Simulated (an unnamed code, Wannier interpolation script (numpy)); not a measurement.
# Spin Hall response of LuH2

Aim: the intrinsic spin Hall conductivity of LuH2 and its change with filling.

Main program and level: unnamed code; PBE, plane waves, spinors with spin–orbit coupling; Wannier interpolation.

**1. Starting point**

Symmetry: Fm-3m, No. 225, cubic system. The conventional cell has a = 5.033 Å, b = 5.033 Å, c = 5.033 Å, α = 90.00°, β = 90.00°, γ = 90.00°. Lu has 8 H at 2.18 Å nearest. Nearest to H lie 4 Lu at 2.18 Å. Farther neighbours are not listed.

Structure file:

```cif
data_structure
_symmetry_space_group_name_H-M 'Fm-3m'
_symmetry_Int_Tables_number 225
_cell_length_a 5.0330
_cell_length_b 5.0330
_cell_length_c 5.0330
_cell_angle_alpha 90.000
_cell_angle_beta 90.000
_cell_angle_gamma 90.000
_cell_volume 127.49
loop_
_atom_site_label
_atom_site_type_symbol
_atom_site_symmetry_multiplicity
_atom_site_Wyckoff_symbol
_atom_site_fract_x
_atom_site_fract_y
_atom_site_fract_z
_atom_site_occupancy
Lu1 Lu 4 a 0.00000 0.00000 0.00000 1
H1 H 8 c 0.25000 0.75000 0.75000 1
```

The cell is taken from the Crystallography Open Database. 

**2. Self-consistent run**

Without spin–orbit coupling the spin Hall conductivity of a non-magnetic crystal vanishes, so the run uses two-component states. It also sets the energy scale for the windows of the Wannier step. A path through the zone is solved too, as a test for the model.

File input.yaml:

```yaml
crystal:
  lattice:
    - [0.0, 2.5165, 2.5165]
    - [2.5165, 0.0, 2.5165]
    - [2.5165, 2.5165, 0.0]
  atoms:
    - { symbol: Lu, position: [0.0, 0.0, 0.0] }
    - { symbol: H, position: [0.25, 0.25, 0.25] }
    - { symbol: H, position: [0.75, 0.75, 0.75] }
kpoints:
  mp_grid: { grid: [7, 7, 7] }
  band_path:
    path:
      - [0.0, 0.0, 0.0]
      - [0.5, 0.0, 0.5]
      - [0.625, 0.25, 0.625]
      - [0.375, 0.375, 0.75]
      - [0.0, 0.0, 0.0]
      - [0.5, 0.5, 0.5]
    npoints: 15
scf:
  occupations: { method: fermi_dirac, width: 0.05 }
  n_extra_bands: 19
  max_iter: 120
hamiltonian:
  xc: pbe
magnetization:
  noncollinear: true
  spin_orbit: true
output:
  write_bands: true
  eigenvalues: true
checkpoint:
  write: ck
```

Started as:

```bash
$ dft run input.yaml --threads 4 --pin off --max-ram 9216MiB --backend cpu --events-out ev --progress --plain --runs-dir out
```

Numbers of over 12 decimals in the logs are rounded to 6 here.

Output:

```text
scf.n_extra_bands = 19 over 27 filled bands (N_el = 27.0): the run solves 46 bands
Engine: dft, aarch64-unknown-linux-gnu
Pseudopotentials: kind: paw_fr
Pseudopotential: Lu, paw_fr, valence charge 25, recommended cutoff 420 eV (normal), Lu.paw#standard-fr
Pseudopotential: H, paw_fr, valence charge 1, recommended cutoff 420 eV (normal), H.paw#standard-fr
Functional definition: PBE
  parameter kappa = 0.804
  parameter beta = 0.066725
  exchange = pbe_x(kappa = kappa, mu = beta*pi^2/3)
  correlation = pbe_c(beta = beta)
non-collinear run that drives no moment, with spin-orbit: no starting moment large enough to seed its density (crystal.atoms[].spin), no starting occupations that ask for one, no magnetisation constraint and no magnetic field, so the semilocal B_xc is pinned to zero
Crystal: 3 atoms, lattice volume = 31.873 Å³
Basis set: ecut = 420 eV, 609 PW (Γ)
Bands: 46, of which v1, the nominal top of the filled ones, is band 27 counted from 1 (26 counted from 0)
Symmetry: 48 space group operations + 48 with time reversal
Magnetic group: BNS 225.117 (UNI 1619), of the structure as read, at distance tolerance 3.2e-5 Å
k-points: 20 of 343
Projection manifold: j_resolved (fully-relativistic pseudo-atomic orbitals)
Non-local potential: Lu, projectors of the file, l = 0: 3, l = 1: 4, l = 2: 4, l = 3: 6
Non-local potential: H, projectors of the file, l = 0: 2, l = 1: 2
PAW form: soft (Blöchl's): semilocal exchange-correlation on the pseudo side does not see the compensation charge
PAW one-centre angular grid: Lu, 590 points (default); XC on 64 Gauss nodes
PAW one-centre angular grid: H, 110 points (default); XC on 64 Gauss nodes
Initial density: superposition of atomic densities (chi_scale 0.1, normalization cell, long waves kept (reshape's long-wave potential 0.00 eV rms))
Initial wavefunctions: pseudopotential atomic-orbital guess
Functional: x = pbe(κ = 0.804, μ = 0.219515), c = pbe(β = 0.066725)
SCF iter   1: F=—  HF=-14784.123334 eV  |F-HF|=—  |Δ(HF+E_count)|=         —  Δρ=9.09e-2  dr2=2.25e0  dr2_m=0.00e0 (ungated)  ethr=3.10e-3  |M|=0.00e0 ∫|m|=0.00e0 μB  |m|>n=0.0e0 m-floor=0.0e0 τ_xc=0.0e0  β_m=0.30  ⟨swp⟩=7.9  Hψ=2887  notcnv=0  defer=64
preconditioner: auto → none  [insulator: Δε(μ)=0.601 eV  Ē_g=17.124 eV  σ=0.050 eV  W_gap=0.88  n_scr=14 (ndim 8)  ℏωp=32.9 eV  f_vac=0.000  D(μ)=0.27/eV (n_scr^D=0)  ε∞_Penn≈4.7]
SCF iter   2: F=—  HF=-14783.491104 eV  |F-HF|=—  |Δ(HF+E_count)|=   6.32e-1  Δρ=4.05e-2  dr2=4.11e-1  dr2_m=0.00e0 (ungated)  ethr=3.10e-3  |M|=0.00e0 ∫|m|=0.00e0 μB  |m|>n=0.0e0 m-floor=0.0e0 τ_xc=0.0e0  β_m=0.36  ⟨swp⟩=3.8  Hψ=1026  notcnv=0  defer=264
SCF iter   3: F=—  HF=-14783.325030 eV  |F-HF|=—  |Δ(HF+E_count)|=   1.66e-1  Δρ=1.99e-2  dr2=8.76e-2  dr2_m=0.00e0 (ungated)  ethr=1.52e-3  |M|=0.00e0 ∫|m|=0.00e0 μB  |m|>n=0.0e0 m-floor=0.0e0 τ_xc=0.0e0  β_m=0.38  ⟨swp⟩=2.8  Hψ=796  notcnv=0  defer=260
SCF iter   4: F=—  HF=-14783.299291 eV  |F-HF|=—  |Δ(HF+E_count)|=   2.57e-2  Δρ=4.53e-3  dr2=2.29e-3  dr2_m=0.00e0 (ungated)  ethr=3.25e-4  |M|=0.00e0 ∫|m|=0.00e0 μB  |m|>n=0.0e0 m-floor=0.0e0 τ_xc=0.0e0  β_m=0.63  ⟨swp⟩=3.0  Hψ=856  notcnv=0  defer=258
SCF iter   5: F=—  HF=-14783.301964 eV  |F-HF|=—  |Δ(HF+E_count)|=   2.67e-3  Δρ=2.27e-3  dr2=9.88e-4  dr2_m=0.00e0 (ungated)  ethr=8.48e-6  |M|=0.00e0 ∫|m|=0.00e0 μB  |m|>n=0.0e0 m-floor=0.0e0 τ_xc=0.0e0  β_m=0.57  ⟨swp⟩=3.4  Hψ=955  notcnv=0  defer=258
SCF iter   6: F=—  HF=-14783.301779 eV  |F-HF|=—  |Δ(HF+E_count)|=   1.85e-4  Δρ=1.23e-3  dr2=2.42e-4  dr2_m=0.00e0 (ungated)  ethr=3.66e-6  |M|=0.00e0 ∫|m|=0.00e0 μB  |m|>n=0.0e0 m-floor=0.0e0 τ_xc=0.0e0  β_m=0.78  ⟨swp⟩=2.0  Hψ=608  notcnv=0  defer=258
SCF iter   7: F=—  HF=-14783.301707 eV  |F-HF|=—  |Δ(HF+E_count)|=   7.19e-5  Δρ=1.26e-4  dr2=4.09e-6  dr2_m=0.00e0 (ungated)  ethr=8.95e-7  |M|=0.00e0 ∫|m|=0.00e0 μB  |m|>n=0.0e0 m-floor=0.0e0 τ_xc=0.0e0  β_m=0.59  ⟨swp⟩=2.7  Hψ=706  notcnv=0  defer=258
SCF iter   8: F=—  HF=-14783.301709 eV  |F-HF|=—  |Δ(HF+E_count)|=   1.48e-6  Δρ=8.64e-5  dr2=1.54e-6  dr2_m=0.00e0 (ungated)  ethr=1.51e-8  |M|=0.00e0 ∫|m|=0.00e0 μB  |m|>n=0.0e0 m-floor=0.0e0 τ_xc=0.0e0  β_m=0.79  ⟨swp⟩=2.2  Hψ=655  notcnv=0  defer=258
SCF iter   9: F=-14783.301708 eV  HF=-14783.301708 eV  |F-HF|=4.16e-9  |Δ(HF+E_count)|=   7.77e-7  Δρ=3.29e-6  dr2=1.41e-9  dr2_m=0.00e0 (ungated)  ethr=3.70e-10  |M|=0.00e0 ∫|m|=0.00e0 μB  |m|>n=0.0e0 m-floor=0.0e0 τ_xc=0.0e0  ⟨swp⟩=12.2  Hψ=3434  notcnv=0
SCF 1 converged in 9 iterations: F = -14783.301708 eV  dr2 = 1.41e-9
  greatest PAW one-centre occupation: 0.998 electrons in one spin orbital (limit 2), on the Lu atom at site 0 (counted from 0), in its partial waves of l = 0
NSCF: frozen V_eff on 76 k-points
SCF converged after 9 iterations
Magnetization: |M| = 0.0000 μB,  M = (+0.0000, +0.0000, +0.0000) μB
Absolute magnetization: 0.0000 μB (∫|m|)
  site 0: m = (+0.0000, +0.0000, +0.0000) μB, |m| = 0.0000 μB  (R = 0.90 Å)
  site 1: m = (+0.0000, +0.0000, +0.0000) μB, |m| = 0.0000 μB  (R = 0.90 Å)
  site 2: m = (+0.0000, +0.0000, +0.0000) μB, |m| = 0.0000 μB  (R = 0.90 Å)
Free energy (F): -14783.301708 eV
Harris-Foulkes:  -14783.301708 eV  (|F-HF|=4.16e-9)
Internal energy: -14783.298915 eV  (E = F + TS)
E sigma→0 (E₀):  -14783.300311 eV
Entropy (-TS):   -0.002793 eV (-0.931 meV/atom)
Fermi energy:    13.172061 eV
--- Per-component energies (eV) ---
  E_band       = -6.320144
  E_kinetic    = 449.233506
  E_local      = -6798.458788  (includes V_loc(G=0)·N_el)
  E_nonlocal   = 576.457628
  E_hartree    = 2849.200893
  E_xc         = -237.941851
  E_vxc        = -284.026629  (∫ρ·V_xc dr)
  E_paw        = -7391.614446  (= ΣΔE_a)
  E_vpaw       = 352.074486  (= ΣTr[D̂ρ^β])
  E_aug_tail   = -0.002357  (compensation charges beyond the density's cutoff)
  E_ewald      = -4230.173500
  E_smearing   = -0.002793  (= −TS)
  E_closure    = -0.000000  (closes the sum)
  Σ components = -14783.301708   (vs F -14783.301708, Δ=0.00e0)
--- Band table (eV; the first three rows and the last of 20) ---
  k-point 0: bands = [... 23 lower, 9.1509, 12.7139, 12.7139, 14.6522, 14.6522, 14.6522, 14.6522, 14.8649, ... 15 higher]
  k-point 1: bands = [... 23 lower, 9.1461, 11.3030, 11.3030, 14.8617, 14.8617, 15.0465, 15.0465, 16.6274, ... 15 higher]
  k-point 2: bands = [... 23 lower, 9.1382, 9.9920, 9.9920, 14.9570, 14.9570, 15.2252, 15.2252, 17.4409, ... 15 higher]
  k-point 19: bands = [... 23 lower, 9.1811, 9.2831, 9.2831, 12.2627, 12.2627, 15.4714, 15.4714, 18.5499, ... 15 higher]
```

Run time: 4.3 s. Hardware: 4 threads of Arm Neoverse V2, shared host; peak memory 0.44 GiB.

In the SCF lines HF is the Harris–Foulkes energy and dr2 the Hartree energy of the density residual, in eV; the loop may stop once dr2 is under the threshold and the program's other checks hold. Hψ counts applications of the Hamiltonian.

This step gave:

```yaml
fermi_energy: 13.17 eV
```

The run, held to time reversal, converged; its Fermi energy lies at 13.17 eV on this program's zero.

**3. The Wannier set**

The dense sums are done on a tight-binding model made from this coarse mesh. The frozen window covers the Fermi energy, where the model has to be best; the outer window reaches high to give the trial orbitals states to project on.

Trial orbitals: Lu 6s, Lu 6p, Lu 5d, Lu 4f and H 1s (36 spinor functions). The windows are counted from the Fermi energy of the run before: outer to 48.0 eV above it, frozen to 3.0 eV.

input.yaml, the sections that differ from step 2:

```yaml
kpoints:
  mp_grid: { grid: [7, 7, 7] }
checkpoint:
  read: ck
output:
  wannier:
    kmesh: [5, 5, 5]
    projections:
      - { species: Lu, l: s, shell: 6 }
      - { species: Lu, l: p, shell: 6 }
      - { species: Lu, l: d, shell: 5 }
      - { species: Lu, l: f, shell: 4 }
      - { species: H, l: s, shell: 1 }
    seedname: w
    disentanglement: { window: [3.83, 61.17], frozen_window: [3.83, 16.17] }
# crystal, scf, hamiltonian, magnetization: as in step 2
```

Output:

```text
Lu: projections on atomic orbitals take those of the free atom [Kr 4d10] 4f14 5s2 5p6 5d1 6s2, of charge +0.00 (hamiltonian.pseudopotentials.projection_atoms); the dataset's partial waves leave at most 6.8e-7 of an orbital's norm unspanned inside its sphere
Lu: the file doesn't list 6p, so it is added from the neutral free atom; the dataset's partial waves leave at most 5.8e-4 of an orbital's norm unspanned inside its sphere
[...]
Crystal: 3 atoms, lattice volume = 31.873 Å³
Basis set: ecut = 420 eV, 609 PW (Γ)
Bands: 46, of which v1, the nominal top of the filled ones, is band 27 counted from 1 (26 counted from 0)
Symmetry: 48 space group operations + 48 with time reversal
[...]
k-points: 20 of 343
Projection manifold: j_resolved (fully-relativistic pseudo-atomic orbitals)
[...]
Stability of the state it starts from, as read at its close in the noncollinear treatment: not read negative (Ritz values of 1 − χ₀K, real part plus size of imaginary part, from 0.64 to 1.0, by its mixing steps under the symmetry group of the SCF that read it)
[...]
iter 1 solved again at ethr=2.02e-8 eV; its pass at ethr=3.10e-3 eV (dr2=5.45e-6 eV) is discarded
[...]
SCF iter   2: F=-14783.301708 eV  HF=-14783.301708 eV  |F-HF|=4.00e-10  |Δ(HF+E_count)|=   4.05e-7  Δρ=1.97e-6  dr2=7.95e-10  dr2_m=0.00e0 (ungated)  ethr=5.60e-12  |M|=0.00e0 ∫|m|=0.00e0 μB  |m|>n=0.0e0 m-floor=0.0e0 τ_xc=0.0e0  ⟨swp⟩=9.9  Hψ=2506  notcnv=0
SCF 1 converged in 2 iterations: F = -14783.301708 eV  dr2 = 7.95e-10
[...]
NSCF: frozen V_eff on 12 k-points
WARN: eigensolver did not converge in 5 slots of this pass, the one above among them; of largest residual over every band (k=2): 2 band(s) unlocked (lowest unlocked band 44, counted from 0; max residual 3.40e-2 eV among the unlocked bands, 3.40e-2 eV over every band); of lowest unlocked band (k=1): band 44
the Wannier pass solved 12 of the 125 points of its mesh, and has the states at the others by symmetry: states obtained by the crystal's operations at points that were solved too leave a residual of 3.70e-13 eV (read by the count's bands and the next), within 4.76e-6 eV
[...]
SCF converged after 2 iterations
Magnetization: |M| = 0.0000 μB,  M = (+0.0000, +0.0000, +0.0000) μB
Absolute magnetization: 0.0000 μB (∫|m|)
  site 0: m = (+0.0000, +0.0000, +0.0000) μB, |m| = 0.0000 μB  (R = 0.90 Å)
  site 1: m = (+0.0000, +0.0000, +0.0000) μB, |m| = 0.0000 μB  (R = 0.90 Å)
  site 2: m = (+0.0000, +0.0000, +0.0000) μB, |m| = 0.0000 μB  (R = 0.90 Å)
Free energy (F): -14783.301708 eV
[...]
Internal energy: -14783.298915 eV  (E = F + TS)
E sigma→0 (E₀):  -14783.300311 eV
Entropy (-TS):   -0.002793 eV (-0.931 meV/atom)
Fermi energy:    13.172059 eV
[...]
--- Band table (eV; the first three rows and the last of 20) ---
  k-point 0: bands = [... 23 lower, 9.1508, 12.7139, 12.7139, 14.6522, 14.6522, 14.6522, 14.6522, 14.8649, ... 15 higher]
  k-point 1: bands = [... 23 lower, 9.1460, 11.3029, 11.3029, 14.8617, 14.8617, 15.0465, 15.0465, 16.6274, ... 15 higher]
  k-point 2: bands = [... 23 lower, 9.1381, 9.9920, 9.9920, 14.9569, 14.9569, 15.2252, 15.2252, 17.4409, ... 15 higher]
  k-point 19: bands = [... 23 lower, 9.1810, 9.2830, 9.2830, 12.2627, 12.2627, 15.4714, 15.4714, 18.5499, ... 15 higher]
```

Run time: 14 s. Hardware: 4 threads; peak memory 0.94 GiB.

The run warns that some states missed the solver's threshold; the test on the path below shows whether that reached the model.

The run wrote the overlaps, projections and energies for the next step.

(Continued in part 2 of 2.)

[Logs and program files are shortened in this print: banners, set-up blocks, solver, clock and traceback lines can be left out without a mark of their own.]

[Logs are printed without paths, hosts, clocks, repeated set-up lines and the standing remarks that a program may print on its own settings, such as how far it seeks lower states.]

[Hosts, paths, dates, database ids (printed as entryN), source tags and the programs' standing remarks are cut or masked in the printed files.]

[Where a cell is said to come from a database of computed structures, the database is the Materials Project.]

[Lattice constants of own cells that a recipe calls measured were typed without a cited source.]
